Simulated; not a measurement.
# YbH2 (Fm-3m): phonons and vibrational spectra, part 2 of 3

How does YbH2 (Fm-3m) vibrate, and is this structure a minimum?

DFT PBEsol, scalar-relativistic, plane waves, PAW.

So far: Starting point; Bringing the structure to rest. The relaxed cell has a = 5.157 Å (conventional setting).

## 3. Relaxing to small forces for the phonons

Phonons need a cell at rest on their own settings, so the relaxation is repeated with tight tolerances on forces and stress on the k mesh and occupations of the first response run.

Contents of input.yaml:

```yaml
crystal:
  lattice:
    - [0.0, 2.5786838571, 2.5786838571]
    - [2.5786838571, 0.0, 2.5786838571]
    - [2.5786838571, 2.5786838571, 0.0]
  atoms:
    - { symbol: Yb, position: [0.0, 0.0, 0.0] }
    - { symbol: H, position: [0.25, 0.25, 0.25] }
    - { symbol: H, position: [0.75, 0.75, 0.75] }
kpoints:
  mp_grid: { grid: [16, 16, 16] }
hamiltonian:
  xc: pbesol
scf:
  occupations: { method: methfessel_paxton, width: 0.2 }
output:
  forces: true
  stress: true
  eigenvalues: true
relax:
  adjacent_minimum: "off"
  f_tol: 0.001
  max_steps: 60
  cell: { stress_tol: 0.01 }
```

Run with:

```bash
$ dft run input.yaml --threads 8 --pin off --max-ram 14336MiB --backend cpu --events-out ev --progress --plain --runs-dir out
```

Numbers of over 12 decimals in the logs are rounded to 6 here.

The program printed:

```text
[...]
Crystal: 3 atoms, lattice volume = 34.294 Å³
Basis set: ecut = 420 eV, 645 PW (Γ), exchange–correlation on 50×50×50 points (8 copies of the dense FFT grid, shifted against one another)
Bands: 17, of which v1, the nominal top of the filled ones, is band 13 counted from 1 (12 counted from 0)
Symmetry: 48 space group operations
[...]
k-points: 145 of 4096
[...]
k-point 144: bands = [... 9 lower, 11.0848, 11.1095, 11.1969, 11.1969, 11.4795, 14.2237, 18.8757, 18.9759]
--- Relaxed structure (3 steps of the walk, 2 accepted, 1 SCFs on fresh bases) ---
[...]
cell:  # Å, volume = 34.0657 Å³
    - [0, 2.572937, 2.572937]
    - [2.572937, 0, 2.572937]
    - [2.572937, 2.572937, 0]
  atoms:
    - { symbol: Yb, position: [0, 0, 0] }
    - { symbol: H, position: [0.25, 0.25, 0.25] }
    - { symbol: H, position: [0.750000, 0.750000, 0.750000] }
[key lines of the parts left out:]
SCF converged after 7 iterations
Free energy (F): -13709.623241 eV
Fermi energy:    11.320806 eV
P = ⅓ Tr σ = -0.0090 GPa (-0.090 kbar)
```

Wall time 3.9 s (8 threads of Intel Xeon Platinum 8488C (Sapphire Rapids), shared host); peak memory 0.49 GiB.

Relaxation path:

| step | energy less that of the first step (eV) | largest force component (eV/Å) | pressure (GPa) | volume (Å³) |
| --- | --- | --- | --- | --- |
| 1 | 0.0000 | 0.0000 | -0.41 | 34.29 |
| 2 | -0.0003 | 0.0000 | 0.47 | 33.81 |
| 3 | -0.0005 | 0.0000 | 0.00 | 34.07 |
| 4* | -0.0003 | 0.0000 | -0.01 | 34.07 |

Relaxation steps marked * repeat the geometry before them on a plane-wave basis chosen anew for their cell, so energy and pressure can jump there. Relaxation step 2 was tried and not accepted.

Forces are held to the 48 operations that the run works with; a distortion that breaks them can't arise in this run.

| conventional cell, symmetrised | before | after | change |
| --- | --- | --- | --- |
| a (Å) | 5.157 | 5.146 | -0.2 % |
| b (Å) | 5.157 | 5.146 | -0.2 % |
| c (Å) | 5.157 | 5.146 | -0.2 % |
| volume (Å³/atom) | 11.43 | 11.36 | -0.7 % |

Final coordinates:

```xyz
3
Lattice="0.0000 2.5729 2.5729 2.5729 0.0000 2.5729 2.5729 2.5729 0.0000" Properties=species:S:1:pos:R:3 pbc="T T T"
Yb    0.0000    0.0000    0.0000
H     1.2865    1.2865    1.2865
H     3.8594    3.8594    3.8594
```

Numbers from this step:

| Quantity | Value |
| --- | --- |
| pressure | -0.008984 GPa |
| volume per atom | 11.36 Å³ |

The forces vanish by symmetry and the pressure is -0.009 GPa, within the tolerances set. The cell now holds 11.36 Å³/atom.

## 4. Zone-centre response

The zone centre comes first: it holds the modes that light can see, as far as symmetry allows. No field response is asked, since the mesh shows no gap.

input.yaml, the sections that differ from step 3:

```yaml
crystal:
  lattice:
    - [0.0, 2.5729374284, 2.5729374284]
    - [2.5729374284, 0.0, 2.5729374284]
    - [2.5729374284, 2.5729374284, 0.0]
  atoms:
    - { symbol: Yb, position: [0.0, 0.0, 0.0] }
    - { symbol: H, position: [0.25, 0.25, 0.25] }
    - { symbol: H, position: [0.75, 0.75, 0.75] }
output:
  eigenvalues: true
phonons:
  method: dfpt
# kpoints, hamiltonian, scf: as in step 3
# relax: removed
```

The program printed:

```text
zone centre: on kpoints.mp_grid the ground state, and the responses unless they are solved on pairs of k-points, stand on 349 of the mesh's 4096 k-points, reduced under 8 symmetry operations, with k and −k counted as one. Each operation leaves every solved displacement unchanged or reverses it
[...]
Crystal: 3 atoms, lattice volume = 34.066 Å³
Basis set: ecut = 420 eV, 645 PW (Γ), exchange–correlation on 50×50×50 points (8 copies of the dense FFT grid, shifted against one another)
Bands: 17, of which v1, the nominal top of the filled ones, is band 13 counted from 1 (12 counted from 0)
Symmetry: 48 space group operations
k-points: 349 of 4096 (irreducible under 8 space group operations, time reversal used)
[...]
SCF iter   1: F=—  HF=-13710.651175 eV  |F-HF|=—  |Δ(HF+E_count)|=         —  Δρ=1.48e-1  dr2=6.77e0  ethr=3.10e-3  ⟨swp⟩=5.0  Hψ=28631  notcnv=0
[...]
SCF iter  13: F=-13709.623241 eV  HF=-13709.623241 eV  |F-HF|=0.00e0  |Δ(HF+E_count)|=  3.64e-12  S|Δr|=    0.00e0  Δρ=4.10e-8  dr2=4.03e-13  ethr=1.00e-12  ⟨swp⟩=6.1  Hψ=29169  notcnv=0
SCF 1 converged in 13 iterations: F = -13709.623241 eV  dr2 = 4.03e-13
[...]
DFPT response loops at Γ: preconditioner auto → Kerker (q_TF=auto, 2.608 Å⁻¹) (partly filled bands, converged f_vac=0.000); β = 1.00, the filter's whole step (`scf.mixing.beta` (0.50) is not read by the response loops under this deck's `scf.mixing.preconditioner`; to damp them name `kerker` or `kerker_dos`, under which they read `scf.mixing.beta`, and type it under 1.00, their step now; both keys bind the ground state too); Broyden in place of MSR1
SCF converged after 13 iterations
[...]
Free energy (F): -13709.623241 eV
[...]
Internal energy: -13709.720593 eV  (E = F + TS)
E sigma→0 (E₀):  -13709.647579 eV
Entropy (-TS):   0.097352 eV (32.451 meV/atom)
Fermi energy:    11.320806 eV
[...]
--- Band table (eV; the first three rows and the last of 349) ---
  k-point 0: bands = [... 9 lower, 11.1930, 11.1930, 11.1930, 12.6181, 14.0483, 14.0483, 14.0483, 16.9599]
  k-point 1: bands = [... 9 lower, 11.1866, 11.1866, 11.1932, 12.2841, 14.1023, 14.1023, 14.5702, 16.8858]
  k-point 2: bands = [... 9 lower, 11.1698, 11.1698, 11.1936, 11.8307, 14.2414, 14.2414, 15.5526, 16.7230]
  k-point 348: bands = [... 9 lower, 11.0848, 11.1095, 11.1969, 11.1969, 11.4795, 14.2237, 18.8757, 18.9759]
--- Phonons (Γ-DFPT): 2 representative perturbations + reference, on 349 of 4096 k-points (Σ response iterations 6) ---
  k mesh reduced under 8 symmetry operations, with k and −k counted as one. Each operation leaves every solved displacement unchanged or reverses it
  ASR residual: 9.424e-6 → 0.000e0 eV/Å²; symmetrization residual: 3.784e-7 eV/Å²
  ASR residual per site (eV/Å²): 9.42e-6 1.93e-6 1.93e-6
  Γ frequencies (cm⁻¹): 0.00 0.00 0.00 882.58 882.58 882.58 1079.83 1079.83 1079.83
  non-analytic LO–TO correction: not included (Born effective charges unavailable; polar crystals: no LO–TO splitting at Γ)
```

Wall time 9.4 s (8 threads); peak memory 0.95 GiB; 58 s of CPU time.

The column dr2 measures how far the density is from self-consistency, as an energy; F and HF (Harris–Foulkes) agree once it is small.

Numbers from this step:

```
sum-rule residual before enforcement                    : 9.42e-6 eV/Å²
point group                                             : m-3m
highest optical mode at the zone centre (no LO-TO term) : 1080 cm⁻¹
lowest optical zone-centre mode                         : 882.6 cm⁻¹
```

Patterns of degenerate modes are one choice out of their space. The modes at Γ (shares of kinetic energy by element, %):

| mode | frequency (cm⁻¹) | symmetry | Yb % | H % |
| --- | --- | --- | --- | --- |
| 1 | 0.0 | acoustic | 99 | 1 |
| 2 | 0.0 | acoustic | 99 | 1 |
| 3 | 0.0 | acoustic | 99 | 1 |
| 4 | 882.6 | T1u | 1 | 99 |
| 5 | 882.6 | T1u | 1 | 99 |
| 6 | 882.6 | T1u | 1 | 99 |
| 7 | 1079.8 | T2g | 0 | 100 |
| 8 | 1079.8 | T2g | 0 | 100 |
| 9 | 1079.8 | T2g | 0 | 100 |

Displacements in mode 4 (882.6 cm⁻¹), the largest set to 1:
```
Yb1  0.00  0.00 -0.01
H2   0.00 -0.01  1.00
H3   0.00 -0.01  1.00
```

Displacements in mode 8 (1079.8 cm⁻¹), the largest set to 1:
```
Yb1  0.00  0.00  0.00
H2  -0.15 -0.56 -1.00
H3   0.15  0.56  1.00
```

Before it was imposed, the acoustic sum rule was missed by 9.4e-6 eV/Å². Small misses are needed for a sound result but don't prove that mesh and cutoff are converged. The lowest optical mode is real, 883 cm⁻¹.

## 5. Phonons on a q mesh

Stability and thermal properties need the whole zone. Linear response on a 4×4×4 q mesh gives force constants as far as a supercell of that size would.

input.yaml, as its differences from that of step 4:

```diff
@@ -19 +19,8 @@
   method: dfpt
+  qmesh: [4, 4, 4]
+  temperatures: { t_max: 1000, t_step: 50 }
+  qpath:
+    path:
+      - [[0.0, 0.0, 0.0], [0.5, 0.0, 0.5], [0.625, 0.25, 0.625]]
+      - [[0.375, 0.375, 0.75], [0.0, 0.0, 0.0], [0.5, 0.5, 0.5], [0.5, 0.25, 0.75], [0.5, 0.0, 0.5]]
+    npoints: 10
```

The program printed:

```text
Warning: phonons: the dynamical matrix that this run interpolates holds no multipole term above the dipole-dipole one, and a site of this crystal is no centre of inversion, so its interpolated transverse optical and acoustic branches and sound speeds can stay off near Gamma, and the density of states and the thermodynamics with them. What a run solves at a wave vector of phonons.qpoints, Gamma apart, where the deck admits one, is free of this, and under fd what a larger phonons.supercell samples
[...]
Crystal: 3 atoms, lattice volume = 34.066 Å³
Basis set: ecut = 420 eV, 645 PW (Γ), exchange–correlation on 50×50×50 points (8 copies of the dense FFT grid, shifted against one another)
Bands: 17, of which v1, the nominal top of the filled ones, is band 13 counted from 1 (12 counted from 0)
Symmetry: 48 space group operations
k-points: 145 of 4096
[...]
SCF iter   1: F=—  HF=-13710.650994 eV  |F-HF|=—  |Δ(HF+E_count)|=         —  Δρ=1.48e-1  dr2=6.78e0  ethr=3.10e-3  ⟨swp⟩=5.0  Hψ=11978  notcnv=0
[...]
SCF iter  12: F=-13709.623241 eV  HF=-13709.623241 eV  |F-HF|=5.46e-12  |Δ(HF+E_count)|=  1.09e-10  S|Δr|=    0.00e0  Δρ=1.08e-7  dr2=1.22e-12  ethr=1.00e-12  ⟨swp⟩=7.7  Hψ=14402  notcnv=0
SCF 1 converged in 12 iterations: F = -13709.623241 eV  dr2 = 1.22e-12
[...]
SCF iter   2: F=-13709.623241 eV  HF=-13709.623241 eV  |F-HF|=0.00e0  |Δ(HF+E_count)|=   1.50e-6  S|Δr|=    0.00e0  Δρ=5.61e-8  dr2=4.43e-13  ethr=1.00e-12  ⟨swp⟩=5.4  Hψ=13946  notcnv=0
SCF 2 converged in 2 iterations: F = -13709.623241 eV  dr2 = 4.43e-13
phonons: the bands overlap, so this run is a metal and interpolates without the dipole-dipole term. If the crystal is really an insulator or semiconductor, its LO-TO splitting is missing
NSCF: frozen V_eff on 145 k-points
[...]
DFPT response loops at q = (0, 0, 0) (fractional): preconditioner auto → Kerker (q_TF=auto, 2.608 Å⁻¹) (partly filled bands, converged f_vac=0.000); β = 1.00, the filter's whole step (`scf.mixing.beta` (0.50) is not read by the response loops under this deck's `scf.mixing.preconditioner`; to damp them name `kerker` or `kerker_dos`, under which they read `scf.mixing.beta`, and type it under 1.00, their step now; both keys bind the ground state too); Broyden in place of MSR1
[...]
SCF converged after 12 iterations
[...]
Free energy (F): -13709.623241 eV
[...]
Internal energy: -13709.720593 eV  (E = F + TS)
E sigma→0 (E₀):  -13709.647579 eV
Entropy (-TS):   0.097352 eV (32.451 meV/atom)
Fermi energy:    11.320807 eV
[...]
--- Band table (eV; the first three rows and the last of 145) ---
  k-point 0: bands = [... 9 lower, 11.1930, 11.1930, 11.1930, 12.6181, 14.0483, 14.0483, 14.0483, 16.9599]
  k-point 1: bands = [... 9 lower, 11.1866, 11.1866, 11.1932, 12.2841, 14.1023, 14.1023, 14.5702, 16.8858]
  k-point 2: bands = [... 9 lower, 11.1698, 11.1698, 11.1936, 11.8308, 14.2414, 14.2414, 15.5526, 16.7230]
  k-point 144: bands = [... 9 lower, 11.0848, 11.1095, 11.1969, 11.1969, 11.4795, 14.2237, 18.8757, 18.9759]
--- Phonons (Γ-DFPT): 2 representative perturbations + reference (Σ response iterations 6) ---
  ASR residual: 1.137e-5 → 0.000e0 eV/Å²; symmetrization residual: 4.120e-8 eV/Å²
  ASR residual per site (eV/Å²): 1.14e-5 3.97e-6 3.97e-6
  Γ frequencies (cm⁻¹): 0.00 0.00 0.00 882.58 882.58 882.58 1079.83 1079.83 1079.83
--- Phonons (arbitrary-q DFPT): 8 irreducible q on the 4×4×4 mesh ---
  q = [0.0000, 0.0000, 0.0000] (star 1, of the zone-centre solve; hermiticity 1.44e-8, symmetrization 1.98e-11): -0.00 -0.00 0.00 882.58 882.58 882.58 1079.83 1079.83 1079.83
  q = [0.0000, 0.0000, 0.2500] (star 8, 2 solved perturbations on 2176 of 4096 k-point pairs; hermiticity 1.22e-8, symmetrization 6.26e-12): 53.00 53.00 89.63 898.80 898.80 922.79 1030.80 1052.65 1052.65
[...]
q = [0.0000, 0.2500, 0.2500] (star 6, 4 solved perturbations in 3616 linear systems a pass and spin channel, the states on 1160 of 4096 k-point pairs; hermiticity 1.87e-8, symmetrization 4.59e-13): 70.31 70.31 95.66 888.78 888.78 974.22 987.06 1051.06 1051.06
[...]
sum rule: each row above includes the acoustic sum rule's correction from the zone centre's row sums; it moved no ω² by more than (1.04 cm⁻¹)²
  mesh force constants: q→R imaginary residual 1.93e-18; ASR residual 1.137e-5 → 0.000e0 eV/Å²; symmetrization residual 9.770e-15 eV/Å²
  interpolated dispersion: 62 rows × 9 modes
  density of states and harmonic sums: on the 24×24×24 q-mesh, interpolated from the force constants of a 4×4×4 supercell (no non-analytic term)
  largest difference from the sums on the solved wave vectors: F 1.34e-2 eV, S 1.74e-5 and C_V 4.02e-6 eV/K
  zero-point energy: 0.376600 eV/cell   skipped modes (ω ≤ 0): 3   left out of the sums: 2.41e-5 of the cell's modes: C_V's classical limit lies that fraction below 3 k_B per atom; for a crystal, a wire or a layer, F and S can be off by more, and a phonons.interpolated_qmesh denser along its periods is the remedy for the sampling
```

Elapsed: 4 min, on 8 threads; peak memory 5.7 GiB; 29 min of CPU time.

Numbers from this step:

```
sum-rule residual before enforcement                       : 1.14e-5 eV/Å²
lowest frequency on the path                               : 0 cm⁻¹
highest frequency on the path or at a solved wavevector    : 1082 cm⁻¹
mean frequency                                             : 675 cm⁻¹
Debye temperature (second moment)                          : 1472 K
logarithmic mean frequency                                 : 436.4 cm⁻¹
lowest mode on the q mesh (acoustic modes at Γ apart)      : 53 cm⁻¹
zero-point energy per atom                                 : 125.5 meV
heat capacity at 300 K                                     : 11.76 J/(mol atoms K)
vibrational entropy at 300 K                               : 16.37 J/(mol atoms K)
edges of the widest gap between branches, on path and mesh : 138.5, 756.9 cm⁻¹
```

Frequencies (cm⁻¹) solved at each irreducible wavevector; negative means imaginary. Frequencies by wavevector, by row:

| q in reciprocal lattice units | star | mode 1 | mode 2 | mode 3 | mode 4 | mode 5 | mode 6 | mode 7 | mode 8 | mode 9 |
| --- | --- | --- | --- | --- | --- | --- | --- | --- | --- | --- |
| 0 0 0 | 1 | 0 | 0 | 0 | 882.6 | 882.6 | 882.6 | 1080 | 1080 | 1080 |
| 0 0 0.25 | 8 | 53 | 53 | 89.6 | 898.8 | 898.8 | 922.8 | 1031 | 1053 | 1053 |
| 0 0 -0.5 | 4 | 72.4 | 72.4 | 124.6 | 934.6 | 934.6 | 972.8 | 979 | 1015 | 1015 |
| 0 0.25 0.25 | 6 | 70.3 | 70.3 | 95.7 | 888.8 | 888.8 | 974.2 | 987.1 | 1051 | 1051 |
| 0 0.25 -0.5 | 24 | 86.2 | 96.9 | 123.2 | 865 | 914.3 | 920.8 | 1014 | 1018 | 1043 |
| 0 0.25 -0.25 | 12 | 73.3 | 97.5 | 108.2 | 865.6 | 957.1 | 959.7 | 992.8 | 998.5 | 1046 |
| 0 -0.5 -0.5 | 3 | 98.7 | 98.7 | 138.5 | 756.9 | 908.5 | 908.5 | 1009 | 1009 | 1082 |
| 0.25 -0.5 -0.25 | 6 | 88.5 | 120.8 | 120.8 | 851.2 | 853.3 | 970.8 | 970.8 | 1037 | 1041 |

(Part 2 of 3 ends here.)

[Logs are printed without paths, hosts, clocks, repeated set-up lines and the standing remarks that a program may print on its own settings, such as how far it seeks lower states.]

[Hosts, paths, dates, database ids (printed as entryN), source tags and the programs' standing remarks are cut or masked in the printed files.]
